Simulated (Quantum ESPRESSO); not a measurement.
## Bands by layer and vacuum level of the (110) face of bcc Na (6-atom slab)

How far below the vacuum do the levels of the (110) face of bcc Na (6-atom slab) lie, and where along the normal do they sit?

Calculated with Quantum ESPRESSO 7.5; DFT, PBEsol, plane waves, ultrasoft GBRV pseudopotentials, scalar-relativistic.

The database entry behind the starting cell differs from later determinations by our own check (0.1 to 0.3 % short, probably kX units), so it need not match the best structure at ambient conditions.

## (1) Set-up

It takes space group Im-3m (No. 229, cubic). Conventional cell: a = 4.282 Å, b = 4.282 Å, c = 4.282 Å, α = 90.00°, β = 90.00°, γ = 90.00°. Nearest to Na lie 8 Na at 3.71 Å.

## (2) The crystal that the slab is cut from

The crystal itself, as given and without relaxation, is the reference for what the surface changes.

Contents of scf.in:

```
&control
  calculation = 'scf'
  prefix = 'pes'
  outdir = './tmp'
  pseudo_dir = './pp'
  tprnfor = .true.
  tstress = .true.
/
&system
  ibrav = 0
  nat = 1
  ntyp = 1
  ecutwfc = 40.0
  ecutrho = 200.0
  occupations = 'smearing'
  nbnd = 9
  smearing = 'fd'
  degauss = 0.00367
/
&electrons
  conv_thr = 6e-09
  mixing_beta = 0.5
  electron_maxstep = 120
/
ATOMIC_SPECIES
Na 22.9898 na_pbesol_v1.5.uspp.F.UPF
CELL_PARAMETERS angstrom
 -2.141000000 2.141000000 2.141000000
 2.141000000 -2.141000000 2.141000000
 2.141000000 2.141000000 -2.141000000
ATOMIC_POSITIONS crystal
Na 0.000000000 0.000000000 0.000000000
K_POINTS automatic
8 8 8 0 0 0
```

Command:

```sh
OMP_NUM_THREADS=1 mpirun -n 4 pw.x -nk 4 -in scf.in > scf.out
```

What it wrote:

```text
Program PWSCF v.7.5 starts

     This program is part of the open-source Quantum ESPRESSO suite
     for quantum simulation of materials; please cite
         "P. Giannozzi et al., J. Phys.:Condens. Matter 21 395502 (2009);
         "P. Giannozzi et al., J. Phys.:Condens. Matter 29 465901 (2017);
         "P. Giannozzi et al., J. Chem. Phys. 152 154105 (2020);
          URL
     in publications or presentations arising from this work. More details at

     Parallel version (MPI & OpenMP), running on       4 processor cores
     Number of MPI processes:                 4
     Threads/MPI process:                     1

     MPI processes distributed on     1 nodes
     116871 MiB available memory on the printing compute node when the environment starts

     Current dimensions of program PWSCF are:
     Max number of different atomic species (ntypx) = 10
     Max number of k-points (npk) =  40000
     Max angular momentum in pseudopotentials (lmaxx) =  4
     Message from routine setup:
     using ibrav=0 with symmetry is DISCOURAGED, use correct ibrav instead

     K-points division:     npool     =       4
     Subspace diagonalization in iterative solution of the eigenvalue problem:
     a serial algorithm will be used

     G-vector sticks info
     --------------------
     sticks:   dense  smooth     PW     G-vecs:    dense   smooth      PW
     Sum         735     587    217                12623     8949    1985

     Using Slab Decomposition

     bravais-lattice index     =            0
     lattice parameter (alat)  =       7.0077  a.u.
     unit-cell volume          =     264.9150 (a.u.)^3
     number of atoms/cell      =            1
     number of atomic types    =            1
     number of electrons       =         9.00
     number of Kohn-Sham states=            9
     kinetic-energy cutoff     =      40.0000  Ry
     charge density cutoff     =     200.0000  Ry
     scf convergence threshold =      6.0E-09
     mixing beta               =       0.5000
     number of iterations used =            8  plain     mixing
     Exchange-correlation= SLA  PW   PSX  PSC
                           (   1   4  10   8   0   0   0)

     celldm(1)=   7.007711  celldm(2)=   0.000000  celldm(3)=   0.000000
     celldm(4)=   0.000000  celldm(5)=   0.000000  celldm(6)=   0.000000

     crystal axes: (cart. coord. in units of alat)
               a(1) = (  -0.577350   0.577350   0.577350 )
               a(2) = (   0.577350  -0.577350   0.577350 )
               a(3) = (   0.577350   0.577350  -0.577350 )

     reciprocal axes: (cart. coord. in units 2 pi/alat)
               b(1) = ( -0.000000  0.866025  0.866025 )
               b(2) = (  0.866025 -0.000000  0.866025 )
               b(3) = (  0.866025  0.866025  0.000000 )

     PseudoPot. # 1 for Na read from file:
     ./pp/na_pbesol_v1.5.uspp.F.UPF
     Pseudo is Ultrasoft, Zval =  9.0
     Generated by new atomic code, or converted to UPF format
     Using radial grid of  819 points,  5 beta functions with:
                l(1) =   0
                l(2) =   0
                l(3) =   1
                l(4) =   1
                l(5) =   2
     Q(r) pseudized with  8 coefficients,  rinner =    1.250   1.250   1.250
                                                       1.250   1.250

     atomic species   valence    mass     pseudopotential
     Na                9.00    22.98980     Na( 1.00)

     48 Sym. Ops., with inversion, found

   Cartesian axes

     site n.     atom                  positions (alat units)
         1        Na     tau(   1) = (   0.0000000   0.0000000   0.0000000  )

     number of k points=    29  Fermi-Dirac smearing, width (Ry)=  0.0037
                       cart. coord. in units 2pi/alat
        k(    1) = (   0.0000000   0.0000000   0.0000000), wk =   0.0039062
        k(    2) = (   0.1082532   0.1082532   0.0000000), wk =   0.0468750
        k(    3) = (   0.2165064   0.2165064   0.0000000), wk =   0.0468750
        k(    4) = (   0.3247595   0.3247595   0.0000000), wk =   0.0468750
        k(    5) = (  -0.4330127  -0.4330127   0.0000000), wk =   0.0234375
        k(    6) = (   0.2165064   0.1082532   0.1082532), wk =   0.0937500
        k(    7) = (   0.3247595   0.2165064   0.1082532), wk =   0.1875000
        k(    8) = (   0.4330127   0.3247595   0.1082532), wk =   0.1875000
        k(    9) = (   0.4330127   0.2165064   0.2165064), wk =   0.0937500
        k(   10) = (   0.5412659   0.3247595   0.2165064), wk =   0.0937500
        k(   11) = (   0.2165064   0.2165064   0.2165064), wk =   0.0312500
        k(   12) = (   0.3247595   0.3247595   0.2165064), wk =   0.0937500
        k(   13) = (   0.4330127   0.4330127   0.2165064), wk =   0.0468750
        k(   14) = (   0.0000000   0.0000000   0.2165064), wk =   0.0234375
        k(   15) = (   0.4330127   0.3247595   0.3247595), wk =   0.0937500
        k(   16) = (   0.0000000  -0.1082532   0.3247595), wk =   0.0937500
[...]
k(   22) = (   0.4330127   0.4330127   0.4330127), wk =   0.0078125
        k(   23) = (   0.0000000   0.0000000   0.4330127), wk =   0.0234375
        k(   24) = (  -0.0000000  -0.1082532   0.5412659), wk =   0.0937500
        k(   25) = (  -0.8660254  -0.2165064  -0.2165064), wk =   0.0468750
        k(   26) = (  -0.7577722  -0.1082532  -0.2165064), wk =   0.0937500
        k(   27) = (  -0.0000000  -0.0000000   0.6495191), wk =   0.0234375
        k(   28) = (  -0.8660254  -0.1082532  -0.1082532), wk =   0.0468750
        k(   29) = (  -0.8660254  -0.8660254  -0.8660254), wk =   0.0039062

     Dense  grid:    12623 G-vectors     FFT dimensions: (  32,  32,  32)

     Smooth grid:     8949 G-vectors     FFT dimensions: (  30,  30,  30)

     Estimated max dynamical RAM per process >      15.80 MB

     Estimated total dynamical RAM >      53.97 MB

     Initial potential from superposition of free atoms

     starting charge       8.9936, renormalised to       9.0000
     Starting wfcs are    5 randomized atomic wfcs +    4 random wfcs

     total cpu time spent up to now is        0.2 secs

     per-process dynamical memory:    12.5 Mb

     Self-consistent Calculation

     iteration #  1     ecut=    40.00 Ry     beta= 0.50
     Davidson diagonalization with overlap
     ethr =  1.00E-02,  avg # of iterations =  6.4

     Threshold (ethr) on eigenvalues was too large:
     Diagonalizing with lowered threshold

     Davidson diagonalization with overlap
     ethr =  1.02E-05,  avg # of iterations =  7.6

     total cpu time spent up to now is        0.7 secs

     total energy              =     -95.16339891 Ry
     estimated scf accuracy    <       0.00090403 Ry

     iteration #  2     ecut=    40.00 Ry     beta= 0.50
     Davidson diagonalization with overlap
     ethr =  1.00E-05,  avg # of iterations =  1.0

     total cpu time spent up to now is        0.8 secs

     total energy              =     -95.16344443 Ry
     estimated scf accuracy    <       0.00015673 Ry

     iteration #  3     ecut=    40.00 Ry     beta= 0.50
     Davidson diagonalization with overlap
     ethr =  1.74E-06,  avg # of iterations =  1.3

     total cpu time spent up to now is        0.9 secs

     total energy              =     -95.16345198 Ry
     estimated scf accuracy    <       0.00001480 Ry

     iteration #  4     ecut=    40.00 Ry     beta= 0.50
     Davidson diagonalization with overlap
     ethr =  1.64E-07,  avg # of iterations =  1.0

     total cpu time spent up to now is        1.0 secs

     total energy              =     -95.16345252 Ry
     estimated scf accuracy    <       0.00000034 Ry

     iteration #  5     ecut=    40.00 Ry     beta= 0.50
     Davidson diagonalization with overlap
     ethr =  3.82E-09,  avg # of iterations =  2.0

     total cpu time spent up to now is        1.2 secs

     total energy              =     -95.16345260 Ry
     estimated scf accuracy    <       0.00000005 Ry

     iteration #  6     ecut=    40.00 Ry     beta= 0.50
     Davidson diagonalization with overlap
     ethr =  5.88E-10,  avg # of iterations =  2.0

     total cpu time spent up to now is        1.3 secs

     End of self-consistent calculation

          k = 0.0000 0.0000 0.0000 (  1157 PWs)   bands (ev):

   -51.4556 -23.5264 -23.5264 -23.5264  -1.8126  12.6975  12.6975  12.6979
    13.6718

          k = 0.1083 0.1083 0.0000 (  1129 PWs)   bands (ev):

   -51.4554 -23.5307 -23.5278 -23.5264  -1.5490  10.1804  11.5297  11.8673
    12.3400

          k = 0.2165 0.2165 0.0000 (  1126 PWs)   bands (ev):

   -51.4549 -23.5410 -23.5314 -23.5263  -0.7655   7.1558  10.3102  10.9132
    11.1998

          k = 0.3248 0.3248 0.0000 (  1132 PWs)   bands (ev):

   -51.4543 -23.5512 -23.5349 -23.5263   0.5161   4.5197   9.5583  10.3205
    10.5161

          k =-0.4330-0.4330 0.0000 (  1108 PWs)   bands (ev):

   -51.4541 -23.5555 -23.5364 -23.5263   2.0762   2.5084   9.3060  10.1220
    10.2887

          k = 0.2165 0.1083 0.1083 (  1125 PWs)   bands (ev):

   -51.4550 -23.5378 -23.5295 -23.5274  -1.0255   8.5411   9.0914  10.9102
    12.4229

          k = 0.3248 0.2165 0.1083 (  1120 PWs)   bands (ev):

   -51.4545 -23.5470 -23.5337 -23.5278   0.0071   5.9381   7.9341  10.0333
    11.8409

          k = 0.4330 0.3248 0.1083 (  1128 PWs)   bands (ev):

   -51.4541 -23.5532 -23.5371 -23.5278   1.5149   3.5482   7.4385   9.5776
    11.4081

          k = 0.4330 0.2165 0.2165 (  1124 PWs)   bands (ev):

   -51.4541 -23.5501 -23.5386 -23.5294   1.2699   4.9315   5.6367   9.3344
    12.6917

          k = 0.5413 0.3248 0.2165 (  1141 PWs)   bands (ev):

   -51.4539 -23.5500 -23.5423 -23.5297   2.7858   3.2293   5.1327   9.0966
    12.7684

          k = 0.2165 0.2165 0.2165 (  1127 PWs)   bands (ev):

   -51.4546 -23.5454 -23.5298 -23.5298  -0.2493   7.3305   7.3305   8.5986
    14.7023

          k = 0.3248 0.3248 0.2165 (  1134 PWs)   bands (ev):

   -51.4542 -23.5500 -23.5353 -23.5302   1.0198   4.9524   6.6052   7.6488
    14.4456

          k = 0.4330 0.4330 0.2165 (  1142 PWs)   bands (ev):

   -51.4541 -23.5510 -23.5384 -23.5304   2.5486   3.0048   6.3638   7.3745
    14.2234

          k = 0.0000 0.0000 0.2165 (  1124 PWs)   bands (ev):

   -51.4552 -23.5317 -23.5293 -23.5293  -1.2866  10.1231  10.1231  10.3670
    11.8800

          k = 0.4330 0.3248 0.3248 (  1144 PWs)   bands (ev):

   -51.4541 -23.5476 -23.5399 -23.5330   2.4872   4.2124   4.8304   6.8170
    15.7891

          k = 0.0000-0.1083 0.3248 (  1120 PWs)   bands (ev):

   -51.4547 -23.5407 -23.5329 -23.5298  -0.5068   7.3590   8.9803   9.8116
    11.6798

          k =-0.0000-0.2165 0.4330 (  1135 PWs)   bands (ev):

[...]
k = 0.1083-0.1083 0.4330 (  1130 PWs)   bands (ev):

[...]
k =-0.8660-0.3248-0.3248 (  1134 PWs)   bands (ev):

[...]
k =-0.7578-0.2165-0.3248 (  1134 PWs)   bands (ev):

[...]
k =-0.6495-0.2165-0.2165 (  1129 PWs)   bands (ev):

[...]
k = 0.4330 0.4330 0.4330 (  1136 PWs)   bands (ev):

   -51.4540 -23.5405 -23.5405 -23.5405   3.9733   3.9733   3.9733   5.4770
    18.1161

          k = 0.0000 0.0000 0.4330 (  1136 PWs)   bands (ev):

   -51.4542 -23.5413 -23.5367 -23.5367   0.2627   7.8110   7.8473   7.8473
     9.6484

          k =-0.0000-0.1083 0.5413 (  1134 PWs)   bands (ev):

   -51.4537 -23.5482 -23.5405 -23.5373   1.5212   5.4370   7.1663   7.8142
     9.7841

          k =-0.8660-0.2165-0.2165 (  1140 PWs)   bands (ev):

   -51.4535 -23.5516 -23.5420 -23.5370   3.0242   3.5147   6.9394   7.6352
    10.7565

          k =-0.7578-0.1083-0.2165 (  1138 PWs)   bands (ev):

   -51.4534 -23.5493 -23.5454 -23.5385   2.9783   4.6944   5.4089   8.5666
     9.3846

          k =-0.0000-0.0000 0.6495 (  1144 PWs)   bands (ev):

   -51.4532 -23.5467 -23.5444 -23.5444   2.7505   6.2751   6.4910   6.4910
     7.9675

          k =-0.8660-0.1083-0.1083 (  1132 PWs)   bands (ev):

   -51.4531 -23.5488 -23.5460 -23.5446   4.2153   4.6622   6.2663   6.7327
     8.0849

          k =-0.8660-0.8660-0.8660 (  1144 PWs)   bands (ev):

   -51.4529 -23.5477 -23.5477 -23.5477   5.7629   5.7629   6.0422   6.0422
     6.0422

     the Fermi energy is     1.4149 ev

!    total energy              =     -95.16345261 Ry
     estimated scf accuracy    <          2.0E-09 Ry
     smearing contrib. (-TS)   =      -0.00043892 Ry
     internal energy E=F+TS    =     -95.16301370 Ry

     The total energy is F=E-TS. E is the sum of the following terms:
     one-electron contribution =     -89.79743784 Ry
     hartree contribution      =      45.11675630 Ry
     xc contribution           =     -14.05315134 Ry
     ewald contribution        =     -36.42918083 Ry

     convergence has been achieved in   6 iterations

     Forces acting on atoms (cartesian axes, Ry/au):

     atom    1 type  1   force =     0.00000000    0.00000000    0.00000000

     Total force =     0.000000     Total SCF correction =     0.000000

     Computing stress (Cartesian axis) and pressure

          total   stress  (Ry/bohr**3)                   (kbar)     P=       -4.72
  -0.00003212   0.00000000   0.00000000           -4.72        0.00        0.00
   0.00000000  -0.00003212   0.00000000            0.00       -4.72        0.00
   0.00000000   0.00000000  -0.00003212            0.00        0.00       -4.72

     XML data file, charge density, pseudopotentials, collected wavefunctions

     Called by init_run:

     Called by electrons:

     Called by c_bands:

     Called by *egterg:

     Called by h_psi:
                                        0.00s GPU  (     244 calls)

     General routines

     Parallel routines

=------------------------------------------------------------------------------=
   JOB DONE.
=------------------------------------------------------------------------------=
```

The job ended after 1.9 s (4 MPI ranks of Arm Neoverse V1, shared host; 7.4 s of CPU time).

This step gave:

```
free energy  : -1294.7647 eV
Fermi energy : 1.415 eV
pressure     : -0.472 GPa
```

The run ends at a pressure of -0.47 GPa.

(Continued in part 2 of 9.)

[Logs are printed without paths, hosts, clocks, repeated set-up lines and the standing remarks that a program may print on its own settings, such as how far it seeks lower states.]

[Hosts, paths, dates, database ids (printed as entryN), source tags and the programs' standing remarks are cut or masked in the printed files.]

[Maps of the electrostatic potential energy from the unnamed code leave out the sawtooth potential of an applied field or a dipole correction, so their vacuum need not be flat; work functions include it.]
